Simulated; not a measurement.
# BaTiO3 (Barioperovskite, Amm2): free strain along a against strain, fitted and tested on a withheld row

System: BaTiO3 (Barioperovskite, Amm2), 3 O, 1 Ti and 1 Ba in the cell. From the study “BaTiO3 (Barioperovskite, Amm2): modes against uniaxial strain along c”.

Method: DFT LDA, scalar-relativistic, plane waves, PAW; PAW set soft_1. Settings shared by all rows: cutoff 420 eV. Spin-orbit coupling is left out, which can matter for the heavy elements here. The PAW files were made for PBE; the program adapts parts of them to the functional of the run, but their partial waves stay those of PBE, an approximation that was not tested in this session. Only the zone centre was solved, so an instability at another wavevector cannot show here.

Stress is positive in compression; energies are extrapolated to zero smearing, and E0 is that at rest; imaginary frequencies occur in the series; the edges not held and the atoms are relaxed in each cell.

Results; the value marked ? is withheld:

| strain (%) | free strain along a (%) |
| --- | --- |
| -4 | ? |
| -3 | 0.987 |
| -2 | 0.663 |
| -1 | 0.334 |
| 0 | 0.000 |
| 1 | -0.343 |
| 2 | -0.692 |
| 3 | -1.051 |
| 4 | -1.421 |

Q: What free strain along a should the row at strain = -4 % hold? Fit a suitable law to the other rows.

**Law.** A free edge answers a strain in proportion at first, so a cubic holds the ratio and its change. In symbols, y = c0 + c1 x + c2 x² + c3 x³, both in %, with free strain along a in %.

**Fit.** Least squares on 8 rows gives c0 = -5.6061e-4, c1 = -0.33802, c2 = -0.0035076 and c3 = -1.8939e-4.

```
strain (%)  computed      fit  computed − fit
        -3     0.987   0.9870          0.0000
        -2     0.663   0.6630          0.0000
        -1     0.334   0.3341         -0.0001
         0     0.000  -0.0006          0.0006
         1    -0.343  -0.3423         -0.0007
         2    -0.692  -0.6921          0.0001
         3    -1.051  -1.0513          0.0003
         4    -1.421  -1.4209         -0.0001
```

At zero strain the ratio is −c1 = 0.338, the Poisson ratio for this pair of directions.

**Prediction.** At strain = -4 % the law predicts 1.3075 %. The computed value is 1.309 %, 0.0015 above the prediction (0.1 % of it). The row lies beyond the fitted rows, so this is an extrapolation. The miss is 4.2 times the rms residual of the fit, 0.0004.

Measured cost of this study's runs, whether or not they are used above (LDA, BaTiO3, 5 atoms, cutoff 420 eV), all on 8 threads of Arm Neoverse V2, shared host:

| run | k-mesh | runs | wall time |
| --- | --- | --- | --- |
| cell relaxation | 6×6×6 | 1 | 11 s |
| cell relaxation | 8×8×8 | 10 | 16 to 33 s each |
| DFPT phonons | 8×8×8 | 9 | 1.7 to 2 min each |

[Logs are printed without paths, hosts, clocks, repeated set-up lines and the standing remarks that a program may print on its own settings, such as how far it seeks lower states.]

[Hosts, paths, dates, database ids (printed as entryN), source tags and the programs' standing remarks are cut or masked in the printed files.]
